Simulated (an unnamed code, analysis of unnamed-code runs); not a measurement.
# N_C-V_Si in SiC (F-43m), charge −1, part 3 of 3

Wanted: the geometry of N_C-V_Si at charge −1 in SiC (F-43m), and the states that it brings. We take a cell of 64 host atoms with 1 site emptied and 1 N put on a site of the host.

unnamed code; plane-wave PAW DFT, r2SCAN; relaxation and single points of a defect supercell at fixed charge in a uniform background.

So far. Step 3 (Levels and charges at this geometry): Under r2SCAN at the first k-point of a 2×2×2 shifted mesh, the highest filled state is spin up, spread over 7 of 63 atoms, and the lowest empty one, 1.47 eV above it, is spin down, spread over 6 of 63 atoms.

## (4) A twin run

Level of this step: plane-wave PAW DFT, r2SCAN; relaxation of a defect supercell at fixed charge, one choice changed (unnamed code).

The first relaxation is repeated from another random start, with a change in its input.

qm1_M2.try0/input.yaml reads:

```yaml
crystal:
  lattice:
    - [8.71312299, 0.0, 0.0]
    - [0.0, 0.0, -8.71312299]
    - [0.0, 8.71312299, 0.0]
  atoms:
    - { symbol: Si, position: [0.0, 0.0, 0.0] }
    - { symbol: Si, position: [0.0, 0.25, 0.25] }
    - { symbol: Si, position: [0.25, 0.0, 0.25] }
    - { symbol: Si, position: [0.25, 0.25, 0.0] }
    - { symbol: C, position: [0.125, 0.125, 0.375] }
    - { symbol: C, position: [0.125, 0.375, 0.125] }
    - { symbol: C, position: [0.375, 0.125, 0.125] }
    - { symbol: "N", position: [0.375, 0.375, 0.375] }
    - { symbol: Si, position: [0.0, 0.0, 0.5] }
    - { symbol: Si, position: [0.0, 0.25, 0.75] }
    - { symbol: Si, position: [0.25, 0.0, 0.75] }
    - { symbol: Si, position: [0.25, 0.25, 0.5] }
    - { symbol: C, position: [0.125, 0.125, 0.875] }
    - { symbol: C, position: [0.125, 0.375, 0.625] }
    - { symbol: C, position: [0.375, 0.125, 0.625] }
    - { symbol: C, position: [0.375, 0.375, 0.875] }
    - { symbol: Si, position: [0.0, 0.5, 0.0] }
    - { symbol: Si, position: [0.0, 0.75, 0.25] }
    - { symbol: Si, position: [0.25, 0.5, 0.25] }
    - { symbol: Si, position: [0.25, 0.75, 0.0] }
    - { symbol: C, position: [0.125, 0.625, 0.375] }
    - { symbol: C, position: [0.125, 0.875, 0.125] }
    - { symbol: C, position: [0.375, 0.625, 0.125] }
    - { symbol: C, position: [0.375, 0.875, 0.375] }
    - { symbol: Si, position: [0.0, 0.5, 0.5] }
    - { symbol: Si, position: [0.0, 0.75, 0.75] }
    - { symbol: Si, position: [0.25, 0.5, 0.75] }
    - { symbol: Si, position: [0.25, 0.75, 0.5] }
    - { symbol: C, position: [0.125, 0.625, 0.875] }
    - { symbol: C, position: [0.125, 0.875, 0.625] }
    - { symbol: C, position: [0.375, 0.625, 0.625] }
    - { symbol: C, position: [0.375, 0.875, 0.875] }
    - { symbol: Si, position: [0.5, 0.0, 0.0] }
    - { symbol: Si, position: [0.5, 0.25, 0.25] }
    - { symbol: Si, position: [0.75, 0.0, 0.25] }
    - { symbol: Si, position: [0.75, 0.25, 0.0] }
    - { symbol: C, position: [0.625, 0.125, 0.375] }
    - { symbol: C, position: [0.625, 0.375, 0.125] }
    - { symbol: C, position: [0.875, 0.125, 0.125] }
    - { symbol: C, position: [0.875, 0.375, 0.375] }
    - { symbol: Si, position: [0.5, 0.0, 0.5] }
    - { symbol: Si, position: [0.5, 0.25, 0.75] }
    - { symbol: Si, position: [0.75, 0.0, 0.75] }
    - { symbol: Si, position: [0.75, 0.25, 0.5] }
    - { symbol: C, position: [0.625, 0.125, 0.875] }
    - { symbol: C, position: [0.625, 0.375, 0.625] }
    - { symbol: C, position: [0.875, 0.125, 0.625] }
    - { symbol: C, position: [0.875, 0.375, 0.875] }
    - { symbol: Si, position: [0.5, 0.5, 0.0] }
    - { symbol: Si, position: [0.5, 0.75, 0.25] }
    - { symbol: Si, position: [0.75, 0.5, 0.25] }
    - { symbol: Si, position: [0.75, 0.75, 0.0] }
    - { symbol: C, position: [0.625, 0.625, 0.375] }
    - { symbol: C, position: [0.625, 0.875, 0.125] }
    - { symbol: C, position: [0.875, 0.625, 0.125] }
    - { symbol: C, position: [0.875, 0.875, 0.375] }
    - { symbol: Si, position: [0.5, 0.75, 0.75] }
    - { symbol: Si, position: [0.75, 0.5, 0.75] }
    - { symbol: Si, position: [0.75, 0.75, 0.5] }
    - { symbol: C, position: [0.625, 0.625, 0.875] }
    - { symbol: C, position: [0.625, 0.875, 0.625] }
    - { symbol: C, position: [0.875, 0.625, 0.625] }
    - { symbol: C, position: [0.875, 0.875, 0.875] }
  host:
    repeats: [2, 2, 2]
    atoms:
      - { symbol: Si, position: [0.0, 0.0, 0.0] }
      - { symbol: Si, position: [0.0, 0.5, 0.5] }
      # ... 6 more atoms of the perfect host
total_charge: -1
basis:
  ecutwfc: 500
  xc_grid: 2
hamiltonian:
  xc: r2scan
kpoints:
  mp_grid: { grid: [1, 1, 1] }
magnetization:
  spin_polarized: true
  initial_magnetization: 4
  spin_locking: { lock_magnetization: hard }
scf:
  occupations: { method: fermi_dirac, width: 0.01 }
  max_iter: 60
output:
  forces: true
  charged_corrections:
    epsilon: 7.01
    static_epsilon: 10.34
    defect_position: [0.5, 0.5, 0.5]
relax:
  f_tol: 0.01
  max_steps: 40
  random_displacement: { amplitude: 0.05, seed: 9586 }
```

The run is started by

```console
$ dft run input.yaml --threads 4 --pin off --max-ram 8478MiB --backend cpu --events-out ev --progress --plain --runs-dir out
```

Numbers of over 12 decimals in the logs are rounded to 6 here.

Output:

```text
[...]
Crystal: 63 atoms, lattice volume = 661.487 Å³
Basis set: ecut = 500 eV, 16831 PW (Γ), exchange–correlation on 128×128×128 points (8 copies of the dense FFT grid, shifted against one another)
Bands: 192, of which v1, the nominal top of the filled ones, is band 127 counted from 1 (126 counted from 0)
Symmetry: 1 space group operations
k-points: 1
[...]
Starting moments: Σ|m| = 4 μB on 63 of 63 sites
[...]
SCF iter   1: F=—  HF=-28035.953163 eV  |F-HF|=—  |Δ(HF+E_count)|=         —  Δρ=7.43e-2 (↑7.19e-2 ↓7.43e-2)  dr2=1.77e2  dr2_τ=4.68e0  dr2_m=9.16e-1  M=4.000 μB ∫|m|=4.004 μB  β_m=1.20  ethr=3.10e-3  ⟨swp⟩=6.0  Hψ=1610  notcnv=0  defer=98
[...]
SCF iter  12: F=-27994.896535 eV  HF=-27994.896536 eV  |F-HF|=8.79e-7  |Δ(HF+E_count)|=   2.76e-6  Δρ=9.25e-6 (↑8.57e-6 ↓9.25e-6)  dr2=1.52e-6  dr2_τ=1.19e-8  dr2_m=2.48e-8  M=4.000 μB ∫|m|=4.333 μB  ethr=9.84e-10  ⟨swp⟩=4.0  Hψ=1028  notcnv=0
SCF 1 converged in 12 iterations: F = -27994.896535 eV  dr2 = 1.52e-6
[...]
relax step   1: F+E_penalty+E_count = -27994.89653510 eV  Δ(F+E_penalty+E_count) = +0.000e0 eV  max|allowed force component| = 2.468e0 eV/Å  Δτ_max = 0.0000 Å  (12 SCF iters, dr2 threshold 2.50e-6 eV, accepted)
[...]
relax step   2: F+E_penalty+E_count = -27997.24726392 eV  Δ(F+E_penalty+E_count) = -2.351e0 eV  max|allowed force component| = 1.362e0 eV/Å  Δτ_max = 0.1959 Å  (8 SCF iters, dr2 threshold 1.00e-4 eV, accepted)
[...]
relax step   5: F+E_penalty+E_count = -27998.03886482 eV  Δ(F+E_penalty+E_count) = -7.406e-4 eV  max|allowed force component| = 5.661e-3 eV/Å  Δτ_max = 0.0053 Å  (7 SCF iters, dr2 threshold 2.73e-7 eV, accepted)
[...]
relax step   6: F+E_penalty+E_count = -27998.03886483 eV  Δ(F+E_penalty+E_count) = -1.557e-8 eV  max|allowed force component| = 5.670e-3 eV/Å  Δτ_max = 0.0000 Å  (2 SCF iters, accepted)
NSCF: frozen V_eff on 1 k-points
[...]
SCF 7 converged in 2 iterations: F = -27998.038865 eV  dr2 = 4.41e-8
[...]
SCF converged after 2 iterations
[...]
Magnetization: 4.0000 μB (129.0000 up, 125.0000 down)
Absolute magnetization: 4.3323 μB (∫|ρ↑−ρ↓|, with the PAW one-centre terms)
[...]
Per-site moments (μB) at R_I (Å): [(0.00383776, 0.778072), (0.00340415, 0.775691), (0.00340438, 0.775698), [... 60 left out ...]
Free energy (F): -27998.038865 eV
[...]
Internal energy: -27998.038864 eV  (E = F + TS)
E sigma→0 (E₀):  -27998.038864 eV
Entropy (-TS):   -0.000001 eV (-0.000 meV/atom)
Fermi energy:    10.295471 (↑ 10.789476, ↓ 9.433526) eV
[...]
--- Forces (eV/Å), atoms counted from 1 ---
  atom   1  Si     0.00101114     0.00097348    -0.00074853
  atom   2  Si     0.00004073    -0.00117954     0.00022836
  [... 5 atoms left out ...]
  atom   8  N      0.00321666     0.00294869    -0.00286376
  [... 3 atoms left out ...]
  atom  12  Si    -0.00166298     0.00236410     0.00169221
  [... 6 atoms left out ...]
  atom  19  Si    -0.00126056    -0.00098855    -0.00110621
  [... 7 atoms left out ...]
  atom  27  Si    -0.00005421    -0.00105155    -0.00306761
  atom  28  Si    -0.00066937     0.00354001     0.00020917
  [... 2 atoms left out ...]
  atom  31  C     -0.00089216    -0.00089621     0.00072951
  [... 12 atoms left out ...]
  atom  44  Si    -0.00074509     0.00352500    -0.00002876
  [... 1 atom left out ...]
  atom  46  C     -0.00036526    -0.00000107     0.00176660
  [... 3 atoms left out ...]
  atom  50  Si     0.00287507    -0.00021477     0.00032680
  [... 2 atoms left out ...]
  atom  53  C      0.00023038    -0.00042156    -0.00012542
[...]
max |Σ_I F_I| component: 3.06e-3 eV/Å
--- Charged-cell corrections in eV (Makov–Payne, q = -1.000 e, ε = 10.340) ---
[...]
E_corr1          = +0.226742  (monopole, q²α_M/2εL)
[...]
--- Band table (eV) ---
[...]
--- Relaxed structure (6 steps of the walk, 6 accepted, 0 SCFs on fresh bases) ---
  F+E_penalty+E_count = -27998.03886483 eV   max|allowed force component| = 5.670e-3 eV/Å
  atoms:
    - { symbol: Si, position: [0.000159, 0.000538, 0.001148] }
    - { symbol: Si, position: [-0.000123, 0.248752, 0.249368] }
[...]
- { symbol: N, position: [0.358633, 0.359023, 0.359626] }
[...]
- { symbol: Si, position: [0.249982, 0.250367, 0.497274] }
[...]
- { symbol: Si, position: [0.249978, 0.496670, 0.250970] }
[...]
- { symbol: Si, position: [0.249369, 0.499453, 0.750455] }
    - { symbol: Si, position: [0.249375, 0.749837, 0.500058] }
[...]
- { symbol: C, position: [0.361634, 0.639911, 0.640520] }
    [... 12 atoms left out ...]
    - { symbol: Si, position: [0.749466, 0.249749, 0.500058] }
    [... 1 atom left out ...]
    - { symbol: C, position: [0.639543, 0.362025, 0.640511] }
    [... 3 atoms left out ...]
    - { symbol: Si, position: [0.499078, 0.749836, 0.250362] }
    [... 2 atoms left out ...]
    - { symbol: C, position: [0.639534, 0.639904, 0.362628] }
    [... 10 atoms left out ...]
```

Wall time 81 s (4 threads of Arm Neoverse V1, shared host); peak memory 1.4 GiB.

The change under test: higher spin. Keys that steer the run, such as step limits, occupations and the start, can differ too, as the input shows.

Relaxation path:

```csv
step,energy less that of the first step (eV),largest force component (eV/Å)
1,0.0000,2.4679
2,-2.3507,1.3616
3,-3.0846,0.6931
4,-3.1416,0.0661
5,-3.1423,0.0057
6,-3.1423,0.0057
```

The atoms that moved most (Å, from the sites as typed, ahead of the random displacement, the mean shift of all atoms taken out):

```csv
atom,dx,dy,dz,length
N8,-0.139,-0.139,0.139,0.241
C31,-0.113,0.130,-0.130,0.216
C53,0.130,-0.113,-0.130,0.216
C46,0.130,0.130,0.113,0.216
Si34,-0.029,0.003,-0.003,0.029
Si58,0.003,0.003,-0.029,0.029
Si12,0.003,-0.029,-0.003,0.029
Si59,0.003,0.029,-0.003,0.029
```

With the change (higher spin) the relaxation ends 0.984 eV above the first.

From the caveats of place-levels on the r2SCAN run of this state at a 2×2×2 shifted mesh, each cut to its opening words:

- charge −1 (2 μB): it parts from the run at its places by a charge that spreads by about 2 Å along one vector (1.5 Å or more is wide), by its potential at epsilon 7.01, taken for [...]
- charge −1 (2 μB): flagged: stability check not made

The relaxation ends 50 meV an atom lower than the displaced start, with a largest force component of 0.0057 eV/Å.

## (5) Results

```json
{
 "charge": "−1",
 "total moment": "2.00 μB, locked in the input",
 "energy gained in the first finished relaxation of this state as set up": "3.58 eV, from the randomly displaced start",
 "largest displacement from the ideal sites": "0.26 Å",
 "atoms nearest to the centre": "C 2.06, C 2.06, C 2.06, N 2.15, Si 3.05, Si 3.05, Si 3.05, Si 3.05, Si 3.05, Si 3.06, Si 3.06, Si 3.06, Si 3.06, Si 3.07 Å",
 "correction by place-levels, image charge and alignment (r2SCAN)": "0.55 eV",
 "highest filled state at the first k-point": "spin up, spread over 7 of 63 atoms",
 "lowest empty state at the first k-point": "1.47 eV above it, spin down, spread over 6 of 63 atoms"
}
```

In words: At charge −1 the cell relaxes by 3.58 eV from its start (a figure that depends in part on that start) in its first finished relaxation; after the last one (r2SCAN) atoms stand up to 0.26 Å from the ideal sites; at the first k-point the highest filled state is spread over 7 of 63 atoms and the lowest empty one lies 1.47 eV above it. place-levels (r2SCAN) holds charge −1 at 2 μB, and puts (0/−1) at 1.19 eV above the valence top, with a gap of 1.71 eV. The energy fell by 3.584 eV from the randomly displaced start; against the sites as typed, N8 ends farthest off, by 0.26 Å, once the mean shift is taken out. Against a neutral run at the same places, place-levels reads the difference in charge as wide (1.95 Å where it is widest against the cell, wide from 1.51 Å); the carrier so read can be that of either run. With the change (higher spin) the relaxation ends 0.984 eV above the first. Limits: the images are only 8.7 Å apart; r2SCAN makes the gap too small and tends to spread out bound carriers; force components of up to 0.21 eV/Å remain in a run at the final settings.

[Logs are printed without paths, hosts, clocks, repeated set-up lines and the standing remarks that a program may print on its own settings, such as how far it seeks lower states.]

[Hosts, paths, dates, database ids (printed as entryN), source tags and the programs' standing remarks are cut or masked in the printed files.]

[A defect's name tells the site on which it was built; relaxed atoms can leave that site.]

[For some hosts the program warned that the k-mesh of the response run may be too coarse for force constants and the static dielectric constant; such warnings are not shown here.]
